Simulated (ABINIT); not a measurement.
Be2C (Fm-3m), treated twice.

The database entry behind the starting cell differs from later determinations by our own check (0.1 to 0.3 % short, probably kX units), so it need not match the best structure at ambient conditions.

```cif
data_structure
_symmetry_space_group_name_H-M 'P 1'
_symmetry_Int_Tables_number 1
_cell_length_a 3.0618
_cell_length_b 3.0618
_cell_length_c 3.0618
_cell_angle_alpha 60.000
_cell_angle_beta 60.000
_cell_angle_gamma 60.000
_cell_volume 20.30
loop_
_atom_site_label
_atom_site_type_symbol
_atom_site_fract_x
_atom_site_fract_y
_atom_site_fract_z
_atom_site_occupancy
Be1 Be 0.25000 0.25000 0.25000 1
Be2 Be 0.75000 0.75000 0.75000 1
C3 C 0.00000 0.00000 0.00000 1
```

The cell and positions come from the Crystallography Open Database and are kept as given unless a step says otherwise.

The first (ABINIT, G0W0 on PBE, norm-conserving files, 4×4×4 mesh, 21 bands, screening to 108.8 eV, Godby-Needs plasmon pole) moved the gap on the mesh from 1.17 eV to 1.60 eV.

What gap does the second give (ABINIT, QSGW on PBE, norm-conserving files, 4×4×4 mesh, 21 bands, screening to 108.8 eV, Godby-Needs plasmon pole, carried to self-consistency)?

1.95 eV, that is +0.35 eV from the first. Updating levels and orbitals weakens the screening, and without vertex terms the gap overshoots.

The 4×4×4 mesh is coarse for this cell, which bears on the long-range parts of exchange and screening.

In the updated screening the q = 0 part is built from Kohn-Sham bands under a rigid shift, the other q from the quasiparticle levels.

Wall times in the study that this comes from, which may hold more runs than are used here (ABINIT, PBE, Be2C, 3 atoms, cutoff 38 Ha), all on 4 MPI ranks of Intel Xeon Platinum 8488C (Sapphire Rapids), shared host:

| run | k-mesh | bands | screening cutoff | frequencies | runs | wall time |
| --- | --- | --- | --- | --- | --- | --- |
| SCF | 8×8×8 | – | – | – | 1 | 6.9 s |
| states at fixed density | 4×4×4 | 25 | – | – | 1 | 2.7 s |
| screening | 4×4×4 | 21 | 4 Ha | plasmon pole | 1 | 3.1 s |
| G0W0 self-energy | 4×4×4 | 21 | 4 Ha | plasmon pole | 1 | 2.8 s |
| QSGW self-energy, one cycle | 4×4×4 | 21 | 4 Ha | plasmon pole | 5 | 19 to 22 s each |
| screening, one cycle | 4×4×4 | 21 | 4 Ha | plasmon pole | 8 | 1.9 to 4 s each |

Each time is that of one step. Some steps read the files of earlier runs, which need not all be listed here.

[Paths, hosts, dates, memory and timing lines, banners, echoed tables and standing remarks are left out of the program output.]

[Logs are printed without paths, hosts, clocks, repeated set-up lines and the standing remarks that a program may print on its own settings, such as how far it seeks lower states.]

[Runs of the session that timed out or met a known fault of the program may be left out.]

[Hosts, paths, dates, database ids (printed as entryN), source tags and the programs' standing remarks are cut or masked in the printed files.]

[G0W0 gaps are taken among the corrected bands and points alone; a level outside them can change the order at an edge.]

[Where the unnamed code stands beside ABINIT at settings called matched, ABINIT's density can come from a denser mesh and the files from another edition; pairs whose starting gaps differed by over 0.03 eV were left out, so agreement reads better than it is.]
